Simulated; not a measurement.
# The substitutional impurity Ba_Ca in CaO (Fm-3m) at charge −1

One charge state (−1) of a substitutional impurity in CaO (Fm-3m), run in a cell of 54 host atoms with 1 Ca taken out and 1 Ba put in.

Program: an electronic-structure code. Level of theory: plane-wave PAW DFT, r2SCAN; relaxation and single points of a defect supercell at fixed charge in a uniform background. Results are calculated unless marked as measured.

**1. Set-up**

The cell holds 54 atoms: 26 Ca, 27 O and 1 Ba. Its edges and angles: a = 10.173 Å, b = 10.173 Å, c = 10.173 Å, α = 60.0°, β = 60.0°, γ = 60.0°. It derives from CaO (space group Fm-3m). Nearest the centre at fractional (0.667, 0.667, 0.333): Ba51 at 0.00 Å, O28 at 2.40 Å, O44 at 2.40 Å, O32 at 2.40 Å, O34 at 2.40 Å, O46 at 2.40 Å, O50 at 2.40 Å, Ca21 at 3.39 Å. The cell carries charge −1.

The host's dielectric constants go in as inputs: 3.85 for the electrons alone, 16.67 with the ions, computed on the host (DFPT, PBEsol, on the r2SCAN cell), and a cell off the functional's own equilibrium shifts the ionic part.

The cell's shortest repeat is 10.2 Å.

The total moment is held at 1 μB.

**2. Relaxation, r2SCAN**

Each atom starts 0.05 Å or so off its site in a random direction: a symmetric start keeps its symmetry, and would miss off-centre moves and Jahn–Teller distortions. Forces are taken at one point at (¼, ¼, ¼). The cell holds 1 electron more than the neutral one, with a uniform background that keeps it neutral on the whole. The electron count is odd, so at least one spin is unpaired; this run locks the moment at 1 μB.

qm1_M1.relax/input.yaml

```yaml
crystal:
  lattice:
    - [0.0, 7.19307716, 7.19307716]
    - [7.19307716, 0.0, 7.19307716]
    - [7.19307716, 7.19307716, 0.0]
  atoms:
    - { symbol: Ca, position: [0.0, 0.0, 0.0] }
    - { symbol: O, position: [0.16666667, 0.16666667, 0.16666667] }
    - { symbol: Ca, position: [0.0, 0.0, 0.33333333] }
    - { symbol: O, position: [0.16666667, 0.16666667, 0.5] }
    - { symbol: Ca, position: [0.0, 0.0, 0.66666667] }
    - { symbol: O, position: [0.16666667, 0.16666667, 0.83333333] }
    - { symbol: Ca, position: [0.0, 0.33333333, 0.0] }
    - { symbol: O, position: [0.16666667, 0.5, 0.16666667] }
    - { symbol: Ca, position: [0.0, 0.33333333, 0.33333333] }
    - { symbol: O, position: [0.16666667, 0.5, 0.5] }
    - { symbol: Ca, position: [0.0, 0.33333333, 0.66666667] }
    - { symbol: O, position: [0.16666667, 0.5, 0.83333333] }
    - { symbol: Ca, position: [0.0, 0.66666667, 0.0] }
    - { symbol: O, position: [0.16666667, 0.83333333, 0.16666667] }
    - { symbol: Ca, position: [0.0, 0.66666667, 0.33333333] }
    - { symbol: O, position: [0.16666667, 0.83333333, 0.5] }
    - { symbol: Ca, position: [0.0, 0.66666667, 0.66666667] }
    - { symbol: O, position: [0.16666667, 0.83333333, 0.83333333] }
    - { symbol: Ca, position: [0.33333333, 0.0, 0.0] }
    - { symbol: O, position: [0.5, 0.16666667, 0.16666667] }
    - { symbol: Ca, position: [0.33333333, 0.0, 0.33333333] }
    - { symbol: O, position: [0.5, 0.16666667, 0.5] }
    - { symbol: Ca, position: [0.33333333, 0.0, 0.66666667] }
    - { symbol: O, position: [0.5, 0.16666667, 0.83333333] }
    - { symbol: Ca, position: [0.33333333, 0.33333333, 0.0] }
    - { symbol: O, position: [0.5, 0.5, 0.16666667] }
    - { symbol: Ca, position: [0.33333333, 0.33333333, 0.33333333] }
    - { symbol: O, position: [0.5, 0.5, 0.5] }
    - { symbol: Ca, position: [0.33333333, 0.33333333, 0.66666667] }
    - { symbol: O, position: [0.5, 0.5, 0.83333333] }
    - { symbol: Ca, position: [0.33333333, 0.66666667, 0.0] }
    - { symbol: O, position: [0.5, 0.83333333, 0.16666667] }
    - { symbol: Ca, position: [0.33333333, 0.66666667, 0.33333333] }
    - { symbol: O, position: [0.5, 0.83333333, 0.5] }
    - { symbol: Ca, position: [0.33333333, 0.66666667, 0.66666667] }
    - { symbol: O, position: [0.5, 0.83333333, 0.83333333] }
    - { symbol: Ca, position: [0.66666667, 0.0, 0.0] }
    - { symbol: O, position: [0.83333333, 0.16666667, 0.16666667] }
    - { symbol: Ca, position: [0.66666667, 0.0, 0.33333333] }
    - { symbol: O, position: [0.83333333, 0.16666667, 0.5] }
    - { symbol: Ca, position: [0.66666667, 0.0, 0.66666667] }
    - { symbol: O, position: [0.83333333, 0.16666667, 0.83333333] }
    - { symbol: Ca, position: [0.66666667, 0.33333333, 0.0] }
    - { symbol: O, position: [0.83333333, 0.5, 0.16666667] }
    - { symbol: Ca, position: [0.66666667, 0.33333333, 0.33333333] }
    - { symbol: O, position: [0.83333333, 0.5, 0.5] }
    - { symbol: Ca, position: [0.66666667, 0.33333333, 0.66666667] }
    - { symbol: O, position: [0.83333333, 0.5, 0.83333333] }
    - { symbol: Ca, position: [0.66666667, 0.66666667, 0.0] }
    - { symbol: O, position: [0.83333333, 0.83333333, 0.16666667] }
    - { symbol: Ba, position: [0.66666667, 0.66666667, 0.33333333] }
    - { symbol: O, position: [0.83333333, 0.83333333, 0.5] }
    - { symbol: Ca, position: [0.66666667, 0.66666667, 0.66666667] }
    - { symbol: O, position: [0.83333333, 0.83333333, 0.83333333] }
  host:
    repeats: [3, 3, 3]
    atoms:
      - { symbol: Ca, position: [0.0, 0.0, 0.0] }
      - { symbol: O, position: [0.5, 0.5, 0.5] }
total_charge: -1
basis:
  ecutwfc: 500
  xc_grid: 2
hamiltonian:
  xc: r2scan
  pseudopotentials: { kind: paw, paw: { folder: soft_1 } }
kpoints:
  mp_grid: { grid: [1, 1, 1], shift: [0.25, 0.25, 0.25] }
magnetization:
  spin_polarized: true
  initial_magnetization: 1
  spin_locking: { lock_magnetization: hard }
scf:
  occupations: { method: fixed }
  max_iter: 60
output:
  forces: true
  charged_corrections:
    epsilon: 3.85
    static_epsilon: 16.67
    defect_position: [0.666667, 0.666667, 0.333333]
relax:
  f_tol: 0.02
  max_steps: 80
  random_displacement: { amplitude: 0.05, seed: 1711 }
checkpoint:
  write: "../qm1_M1.relax.run"
  compress: false
  write_wavefunctions: true
  write_every: 100000
```

The run is started by

```sh
dft run input.yaml --threads 4 --pin off --max-ram 7536MiB --backend cpu --events-out ev --progress --plain --runs-dir out
```

Numbers of over 12 decimals in the logs are rounded to 6 here.

Output:

```text
[... repeated set-up lines and file paths are left out, and long positions are rounded to six places ...]
Warning: This run holds its total moment fixed (magnetization.spin_locking.lock_magnetization: hard) and mixes its density by anderson or broyden (scf.mixing.algorithm, typed or taken by auto). [...]
Engine: dft, aarch64-unknown-linux-gnu
Pseudopotentials: kind: paw
Pseudopotential: Ca, paw, valence charge 10, recommended cutoff 500 eV (meta_gga), soft_1/Ca.paw
Pseudopotential: O, paw, valence charge 6, recommended cutoff 500 eV (meta_gga), soft_1/O.paw
Pseudopotential: Ba, paw, valence charge 10, recommended cutoff 500 eV (meta_gga), soft_1/Ba.paw
Functional definition: r2SCAN
  parameter k0 = 0.174
  parameter k1 = 0.065
  parameter a1 = 4.9479
  exchange = r2scan_x(k0 = k0, k1 = k1, a1 = a1)
  correlation = r2scan_c
Crystal: 54 atoms, lattice volume = 744.345 Å³
Basis set: ecut = 500 eV, 18883 PW (Γ), exchange–correlation on 150×150×150 points (8 copies of the dense FFT grid, shifted against one another)
Bands: 271, of which v1, the nominal top of the filled ones, is band 217 counted from 1 (216 counted from 0)
Symmetry: 1 space group operations
k-points: 1
Non-local potential: Ca, projectors of the file, l = 0: 3, l = 1: 2, l = 2: 2
Non-local potential: O, projectors of the file, l = 0: 2, l = 1: 2, l = 2: 1
Non-local potential: Ba, projectors of the file, l = 0: 3, l = 1: 2, l = 2: 2, l = 3: 2
PAW form: soft (Blöchl's): semilocal exchange-correlation on the pseudo side does not see the compensation charge
PAW frozen core: Ca, regenerated for the run's functional (the file was generated under x = pbe(κ = 0.804, μ = 0.219515), c = pbe(β = 0.066725))
PAW frozen core: O, regenerated for the run's functional (the file was generated under x = pbe(κ = 0.804, μ = 0.219515), c = pbe(β = 0.066725))
PAW frozen core: Ba, regenerated for the run's functional (the file was generated under x = pbe(κ = 0.804, μ = 0.219515), c = pbe(β = 0.066725))
PAW one-centre angular grid: Ca, 302 points (default); XC on 160 Gauss nodes
PAW one-centre angular grid: O, 302 points (default); XC on 160 Gauss nodes
PAW one-centre angular grid: Ba, 302 points (default); XC on 160 Gauss nodes
Initial density: superposition of atomic densities (chi_scale 0.1, normalization cell, long waves kept (reshape's long-wave potential 0.03 eV rms))
Starting moments: Σ|m| = 1 μB on 54 of 54 sites
Initial wavefunctions: pseudopotential atomic-orbital guess
Functional: x = r2scan, c = r2scan; τ floored in thin density (d = 2e-4 eV/Å³)
SCF iter   1: F=—  HF=-68770.672067 eV  |F-HF|=—  |Δ(HF+E_count)|=         —  Δρ=4.46e-2 (↑4.46e-2 ↓4.38e-2)  dr2=5.03e1  dr2_τ=3.04e-1  dr2_m=9.82e-3  M=1.000 μB ∫|m|=1.016 μB  β_m=1.20  ethr=3.10e-3  ⟨swp⟩=5.0  Hψ=1684  notcnv=0  defer=108
preconditioner: auto → Resta (q_TF=auto, 2.493 Å⁻¹)  ε∞=3.1  [insulator: Δε(μ)=0.258 eV  Ē_g=18.199 eV  n_scr=180 (ndim 8)  ℏωp=26.5 eV  f_vac=0.000  ε∞_Penn≈3.1]
spin=Collinear: Resta preconditioning applied to the charge; magnetization (m = ρ↑ − ρ↓) channel mixes plain (no charge-response kernel on spin).
SCF iter   2: F=—  HF=-68765.717177 eV  |F-HF|=—  |Δ(HF+E_count)|=    4.95e0  Δρ=1.83e-2 (↑1.83e-2 ↓1.83e-2)  dr2=1.03e1  dr2_τ=2.14e-1  dr2_m=3.09e-4  M=1.000 μB ∫|m|=1.060 μB  β_m=1.20  ethr=3.10e-3  ⟨swp⟩=4.0  Hψ=766  notcnv=0  defer=107  κ⁻¹=1.0e0(r=1)
SCF iter   3: F=—  HF=-68765.684472 eV  |F-HF|=—  |Δ(HF+E_count)|=   3.27e-2  Δρ=1.14e-2 (↑1.14e-2 ↓1.14e-2)  dr2=4.35e0  dr2_τ=4.61e-2  dr2_m=1.97e-4  M=1.000 μB ∫|m|=1.085 μB  β_m=1.20  ethr=2.39e-3  ⟨swp⟩=3.0  Hψ=599  notcnv=0  defer=109  κ⁻¹=3.3e-2(r=2)
SCF iter   4: F=—  HF=-68766.926536 eV  |F-HF|=—  |Δ(HF+E_count)|=    1.24e0  Δρ=4.41e-3 (↑4.41e-3 ↓4.39e-3)  dr2=5.13e-1  dr2_τ=7.03e-3  dr2_m=5.33e-4  M=1.000 μB ∫|m|=1.123 μB  β_m=1.20  ethr=1.00e-3  ⟨swp⟩=3.5  Hψ=896  notcnv=0  defer=105  κ⁻¹=6.9e-3(r=3)
SCF iter   5: F=—  HF=-68767.079576 eV  |F-HF|=—  |Δ(HF+E_count)|=   1.53e-1  Δρ=2.58e-3 (↑2.58e-3 ↓2.55e-3)  dr2=1.16e-1  dr2_τ=2.77e-3  dr2_m=1.40e-4  M=1.000 μB ∫|m|=1.135 μB  β_m=1.20  ethr=1.19e-4  ⟨swp⟩=5.0  Hψ=1273  notcnv=0  defer=104  κ⁻¹=7.0e-4(r=4)
SCF iter   6: F=—  HF=-68767.112518 eV  |F-HF|=—  |Δ(HF+E_count)|=   3.29e-2  Δρ=6.18e-4 (↑5.62e-4 ↓6.18e-4)  dr2=8.10e-3  dr2_τ=1.48e-4  dr2_m=1.36e-4  M=1.000 μB ∫|m|=1.134 μB  β_m=1.20  ethr=2.68e-5  ⟨swp⟩=3.5  Hψ=1012  notcnv=0  defer=104  κ⁻¹=1.2e-4(r=5)
SCF iter   7: F=—  HF=-68767.117616 eV  |F-HF|=—  |Δ(HF+E_count)|=   5.10e-3  Δρ=3.36e-4 (↑2.91e-4 ↓3.36e-4)  dr2=1.99e-3  dr2_τ=4.97e-5  dr2_m=2.46e-5  M=1.000 μB ∫|m|=1.133 μB  β_m=1.20  ethr=1.87e-6  ⟨swp⟩=3.0  Hψ=953  notcnv=0  defer=105  κ⁻¹=4.1e-5(r=6)
SCF iter   8: F=—  HF=-68767.119076 eV  |F-HF|=—  |Δ(HF+E_count)|=   1.46e-3  Δρ=1.55e-4 (↑1.55e-4 ↓1.52e-4)  dr2=3.60e-4  dr2_τ=1.34e-5  dr2_m=7.59e-6  M=1.000 μB ∫|m|=1.131 μB  β_m=1.20  ethr=4.59e-7  ⟨swp⟩=2.5  Hψ=884  notcnv=0  defer=105  κ⁻¹=9.7e-6(r=7)
SCF iter   9: F=—  HF=-68767.119349 eV  |F-HF|=—  |Δ(HF+E_count)|=   2.73e-4  Δρ=7.14e-5 (↑7.00e-5 ↓7.14e-5)  dr2=7.62e-5  dr2_τ=2.58e-6  dr2_m=1.47e-6  M=1.000 μB ∫|m|=1.130 μB  β_m=1.20  ethr=8.32e-8  ⟨swp⟩=2.5  Hψ=792  notcnv=0  defer=105  κ⁻¹=1.6e-6(r=8)
SCF iter  10: F=—  HF=-68767.119411 eV  |F-HF|=—  |Δ(HF+E_count)|=   6.17e-5  Δρ=2.62e-5 (↑2.62e-5 ↓2.57e-5)  dr2=1.32e-5  dr2_τ=2.42e-7  dr2_m=5.39e-7  M=1.000 μB ∫|m|=1.130 μB  β_m=1.20  ethr=1.76e-8  ⟨swp⟩=3.0  Hψ=1002  notcnv=0  defer=105  κ⁻¹=2.6e-6(r=8)
SCF iter  11: F=—  HF=-68767.119420 eV  |F-HF|=—  |Δ(HF+E_count)|=   9.50e-6  Δρ=1.45e-5 (↑1.45e-5 ↓1.13e-5)  dr2=4.21e-6  dr2_τ=7.30e-8  dr2_m=1.48e-7  M=1.000 μB ∫|m|=1.129 μB  β_m=1.20  ethr=2.31e-9  ⟨swp⟩=4.0  Hψ=1417  notcnv=0  κ⁻¹=5.0e-7(r=8)
SCF iter  12: F=-68767.119424 eV  HF=-68767.119422 eV  |F-HF|=1.59e-6  |Δ(HF+E_count)|=   2.24e-6  Δρ=1.06e-5 (↑1.06e-5 ↓9.03e-6)  dr2=2.41e-6  dr2_τ=5.18e-8  dr2_m=3.22e-8  M=1.000 μB ∫|m|=1.129 μB  ethr=9.72e-10  ⟨swp⟩=2.5  Hψ=984  notcnv=0
SCF 1 converged in 12 iterations: F = -68767.119424 eV  dr2 = 2.41e-6
  greatest PAW one-centre occupation: 0.995 electrons in one spin orbital (limit 2), on the Ca atom at site 12 (counted from 0), in its partial waves of l = 0
relax step   1: F+E_penalty+E_count = -68767.11942385 eV  Δ(F+E_penalty+E_count) = +0.000e0 eV  max|allowed force component| = 2.703e0 eV/Å  Δτ_max = 0.0000 Å  (12 SCF iters, dr2 threshold 1.00e-5 eV, accepted)
[... the SCF cycles and remarks between the steps are left out from here to the last step ...]
[...]
SCF iter   3: F=—  HF=-68768.830173 eV  |F-HF|=—  |Δ(HF+E_count)|=   3.31e-4  Δρ=1.36e-4 (↑1.34e-4 ↓1.36e-4)  dr2=4.76e-4  dr2_τ=8.43e-6  dr2_m=1.84e-7  M=1.000 μB ∫|m|=1.122 μB  β_m=1.20  ethr=3.88e-7  ⟨swp⟩=2.5  Hψ=857  notcnv=0  defer=103  κ⁻¹=3.4e-2(r=2)
SCF iter   4: F=—  HF=-68768.830156 eV  |F-HF|=—  |Δ(HF+E_count)|=   1.60e-5  Δρ=5.01e-5 (↑4.82e-5 ↓5.01e-5)  dr2=4.51e-5  dr2_τ=1.35e-6  dr2_m=1.33e-7  M=1.000 μB ∫|m|=1.122 μB  β_m=1.20  ethr=1.10e-7  ⟨swp⟩=2.0  Hψ=828  notcnv=0  defer=94  κ⁻¹=1.7e-3(r=3)
SCF iter   5: F=—  HF=-68768.831587 eV  |F-HF|=—  |Δ(HF+E_count)|=   1.43e-3  Δρ=2.35e-5 (↑2.35e-5 ↓2.30e-5)  dr2=1.23e-5  dr2_τ=2.91e-7  dr2_m=1.29e-8  M=1.000 μB ∫|m|=1.122 μB  β_m=1.20  ethr=1.04e-8  ⟨swp⟩=2.0  Hψ=817  notcnv=0  defer=94  κ⁻¹=2.3e-4(r=4)
SCF iter   6: F=—  HF=-68768.831589 eV  |F-HF|=—  |Δ(HF+E_count)|=   1.50e-6  Δρ=6.07e-6 (↑5.79e-6 ↓6.07e-6)  dr2=9.94e-7  dr2_τ=1.89e-8  dr2_m=1.54e-8  M=1.000 μB ∫|m|=1.122 μB  β_m=1.20  ethr=2.85e-9  ⟨swp⟩=2.0  Hψ=823  notcnv=0  defer=94  κ⁻¹=3.1e-5(r=5)
SCF iter   7: F=—  HF=-68768.831589 eV  |F-HF|=—  |Δ(HF+E_count)|=   2.55e-7  Δρ=4.39e-6 (↑4.39e-6 ↓4.36e-6)  dr2=2.98e-7  dr2_τ=8.91e-9  dr2_m=1.77e-9  M=1.000 μB ∫|m|=1.122 μB  β_m=1.20  ethr=2.29e-10  ⟨swp⟩=2.0  Hψ=826  notcnv=0  defer=94  κ⁻¹=1.0e-5(r=6)
SCF iter   8: F=—  HF=-68768.831589 eV  |F-HF|=—  |Δ(HF+E_count)|=   8.41e-8  Δρ=1.96e-6 (↑1.90e-6 ↓1.96e-6)  dr2=4.15e-8  dr2_τ=1.67e-9  dr2_m=9.92e-10  M=1.000 μB ∫|m|=1.122 μB  β_m=1.20  ethr=2.31e-11  ⟨swp⟩=3.0  Hψ=1416  notcnv=0  κ⁻¹=2.3e-6(r=7)
SCF iter   9: F=-68768.831589 eV  HF=-68768.831589 eV  |F-HF|=3.25e-9  |Δ(HF+E_count)|=   2.08e-8  Δρ=7.37e-7 (↑7.37e-7 ↓7.13e-7)  dr2=7.69e-9  dr2_τ=2.25e-10  dr2_m=9.70e-11  M=1.000 μB ∫|m|=1.122 μB  ethr=9.57e-12  ⟨swp⟩=2.5  Hψ=1068  notcnv=0
SCF 7 converged in 9 iterations: F = -68768.831589 eV  dr2 = 7.69e-9
relax step   7: F+E_penalty+E_count = -68768.83158929 eV  Δ(F+E_penalty+E_count) = -1.156e-3 eV  max|allowed force component| = 4.924e-3 eV/Å  Δτ_max = 0.0036 Å  (9 SCF iters, accepted)
NSCF: frozen V_eff on 1 k-points
the band table was solved once a step of the walk had ended and its energy, with any forces and stress, was formed, with the checks that follow a solve (2503 applications of the Hamiltonian). They found nothing against the state; [...]
iter 1 solved again at ethr=1.76e-12 eV; its pass at ethr=3.10e-3 eV (dr2=7.64e-9 eV) is discarded
SCF iter   1: F=—  HF=-68768.831589 eV  |F-HF|=—  |Δ(HF+E_count)|=         —  Δρ=7.36e-7 (↑7.36e-7 ↓7.11e-7)  dr2=7.64e-9  dr2_τ=2.26e-10  dr2_m=9.67e-11  M=1.000 μB ∫|m|=1.122 μB  β_m=1.20  ethr=1.76e-12  ⟨swp⟩=2.5  Hψ=1892  notcnv=0
SCF iter   2: F=-68768.831589 eV  HF=-68768.831589 eV  |F-HF|=2.52e-9  |Δ(HF+E_count)|=   1.46e-9  Δρ=5.25e-7 (↑5.19e-7 ↓5.25e-7)  dr2=4.24e-9  dr2_τ=1.20e-10  dr2_m=6.48e-12  M=1.000 μB ∫|m|=1.122 μB  ethr=1.76e-12  ⟨swp⟩=2.0  Hψ=948  notcnv=0
SCF 8 converged in 2 iterations: F = -68768.831589 eV  dr2 = 4.24e-9
NSCF: frozen V_eff on 1 k-points
the band table was solved once a step of the walk had ended and its energy, with any forces and stress, was formed, with the checks that follow a solve (1751 applications of the Hamiltonian). They found nothing against the state; [...]
SCF converged after 2 iterations
Stability not checked: this state was not tested for a lower state beside it, because the mixer in use, unlike msr1, does not test its closes by its own steps (another_mixer; see scf.mixing.algorithm and scf.lower_state_search)
Magnetization: 1.0000 μB (217.0000 up, 216.0000 down)
Absolute magnetization: 1.1260 μB (∫|ρ↑−ρ↓|, with the PAW one-centre terms)
Spin contamination: 0.0006 ħ² per cell (⟨S²⟩ above its minimum at these occupations)
Per-site moments (μB) at R_I (Å): [(0.00934654, 0.930843), (-0.000847985, 0.976924), (0.011156, 0.985132), [... 51 left out ...]
Free energy (F): -68768.831589 eV
Harris-Foulkes:  -68768.831589 eV  (|F-HF|=2.52e-9)
Internal energy: -68768.831589 eV  (E = F + TS)
E sigma→0 (E₀):  -68768.831589 eV
Fermi energy:    12.084897 (↑ 12.084897, ↓ 7.665288) eV
--- Per-component energies (eV) ---
  E_band       = -2837.989222
  E_kinetic    = 11462.738811
  E_local      = -23561.493065  (includes V_loc(G=0)·N_el)
  E_nonlocal   = 3823.287290
  E_hartree    = 7855.902100
  E_xc         = -5475.076825
  E_vxc        = -7674.356355  (∫ρ·V_xc dr)
  E_paw        = -32324.016155  (= ΣΔE_a)
  E_vpaw       = -3069.077634  (= ΣTr[D̂ρ^β])
  E_aug_tail   = 0.007262  (compensation charges beyond the density's cutoff)
  E_vtau       = 469.100183  (kinetic-family band-sum trace: ∫τ·v_τ [+ j·A + Jᵃ·Aᵃ] dr)
  E_ewald      = -30543.651712
  E_core_change = -6.529295  (= ΣΔE_core)
  E_smearing   = -0.000000  (= −TS)
  E_closure    = 0.000000  (closes the sum)
  E_deformation_potential = -19.679575  (in the stress; not in F)
  Σ components = -68768.831589   (vs F -68768.831589, Δ=0.00e0)
--- Forces (eV/Å), atoms counted from 1 ---
  atom   1  Ca    -0.00276595     0.00095762     0.00169664
  atom   2  O      0.00012334     0.00040063    -0.00349835
  [... 25 atoms left out ...]
  atom  28  O      0.00315388    -0.00316294    -0.00028737
  [... 3 atoms left out ...]
  atom  32  O      0.00426436     0.00062931    -0.00401437
  atom  33  Ca    -0.00309910    -0.00039227    -0.00145115
  atom  34  O     -0.00037268    -0.00049276    -0.00385397
  atom  35  Ca     0.00567206     0.00477483    -0.00267963
  [... 8 atoms left out ...]
  atom  44  O      0.00181724     0.00398012     0.00038526
  atom  45  Ca     0.00125160    -0.00092028    -0.00009460
  atom  46  O     -0.00180425     0.00037442     0.00240229
  [... 3 atoms left out ...]
  atom  50  O     -0.00093807     0.00333500    -0.00212786
  atom  51  Ba     0.00222928     0.00207990     0.00094749
  [... 3 atoms left out ...]
  max |Σ_I F_I| component: 6.18e-2 eV/Å
--- Charged-cell corrections in eV (Makov–Payne, q = -1.000 e, ε = 16.670) ---
  F (periodic)     = -68768.831589  (uncorrected; the corrections below are reported, never added to it)
  E_corr1          = +0.137647  (monopole, q²α_M/2εL)
  F Makov-Payne    = -68768.693942  (F + E_corr1; no measured alignment; for a localised charge, not one spread in a band: unchecked)
  no potential alignment in this run, which stands beside a crystal: run the host's input off dft write-host-input, and read the two finished runs by dft place-levels (neither reads a slab, a wire or a sheet, whose cell leaves a vacuum)
--- Band table (eV) ---
  k-point 0 ↑: bands = ["-31.3683", "-31.3428", "-31.3281", "-31.3108", [... 263 left out ...] "16.0905", "16.1241", "16.1243", "16.1751"]
  k-point 0 ↓: bands = ["-31.3501", "-31.3259", "-31.3108", "-31.2908", [... 263 left out ...] "16.1295", "16.1542", "16.1543", "16.2199"]
--- Relaxed structure (7 steps of the walk, 5 accepted, 0 SCFs on fresh bases) ---
  F+E_penalty+E_count = -68768.83158929 eV   max|allowed force component| = 4.924e-3 eV/Å
  atoms:
    - { symbol: Ca, position: [0.001196, 0.001188, -0.000675] }
    - { symbol: O, position: [0.165983, 0.165918, 0.168840] }
    [... 25 atoms left out ...]
    - { symbol: O, position: [0.488059, 0.487801, 0.513871] }
    [... 3 atoms left out ...]
    - { symbol: O, position: [0.488031, 0.845422, 0.156223] }
    - { symbol: Ca, position: [0.331167, 0.665557, 0.334061] }
    - { symbol: O, position: [0.486885, 0.844290, 0.512705] }
    - { symbol: Ca, position: [0.329578, 0.666063, 0.671120] }
    [... 8 atoms left out ...]
    - { symbol: O, position: [0.845433, 0.487883, 0.156288] }
    - { symbol: Ca, position: [0.665627, 0.331075, 0.334056] }
    - { symbol: O, position: [0.844225, 0.486761, 0.512809] }
    [... 3 atoms left out ...]
    - { symbol: O, position: [0.844299, 0.844372, 0.155166] }
    - { symbol: Ba, position: [0.666158, 0.666097, 0.334470] }
    [... 3 atoms left out ...]
```

It took 5.6 min on 4 threads of Arm Neoverse V1, shared host; peak memory 3.2 GiB; 21 min of CPU time.

Step by step:

```csv
step,energy less that of the first step (eV),largest force component (eV/Å)
1,0.0000,2.7031
2,-1.5777,0.3365
3,-1.2517,1.0091
4,-1.6993,0.1475
5,-1.7110,0.0426
6,-1.7070,0.0963
7,-1.7122,0.0049
```

Relaxation steps 3, 6 were tried and not accepted.

The atoms that moved most (Å, from the sites as typed, ahead of the random displacement, the mean shift of all atoms taken out):

```csv
atom,dx,dy,dz,length
O50,-0.008,-0.009,0.166,0.167
O44,-0.166,0.007,0.008,0.167
O32,0.007,-0.166,0.009,0.167
O34,0.166,-0.008,-0.007,0.166
O28,0.007,0.009,-0.165,0.166
O46,-0.008,0.165,-0.009,0.166
Ca37,0.000,-0.024,0.024,0.034
Ca13,-0.024,0.000,0.024,0.033
```

The largest force component ends at 0.0049 eV/Å, within the tolerance of 0.02 eV/Å. The energy fell by 1.71 eV, counted from the randomly displaced start.

Neighbours of Ba51 at the end:

```csv
atom,distance (Å)
O32,2.563
O44,2.564
O28,2.564
O46,2.564
O50,2.564
O34,2.564
Ca49,3.412
Ca33,3.413
Ca15,3.413
Ca45,3.413
Ca39,3.413
Ca53,3.414
Ca13,3.424
Ca9,3.424
Ca21,3.424
Ca37,3.424
```

(Continued in part 2 of 2.)

[Logs are printed without paths, hosts, clocks, repeated set-up lines and the standing remarks that a program may print on its own settings, such as how far it seeks lower states.]

[Hosts, paths, dates, database ids (printed as entryN), source tags and the programs' standing remarks are cut or masked in the printed files.]

[A defect's name tells the site on which it was built; relaxed atoms can leave that site.]

[For some hosts the program warned that the k-mesh of the response run may be too coarse for force constants and the static dielectric constant; such warnings are not shown here.]
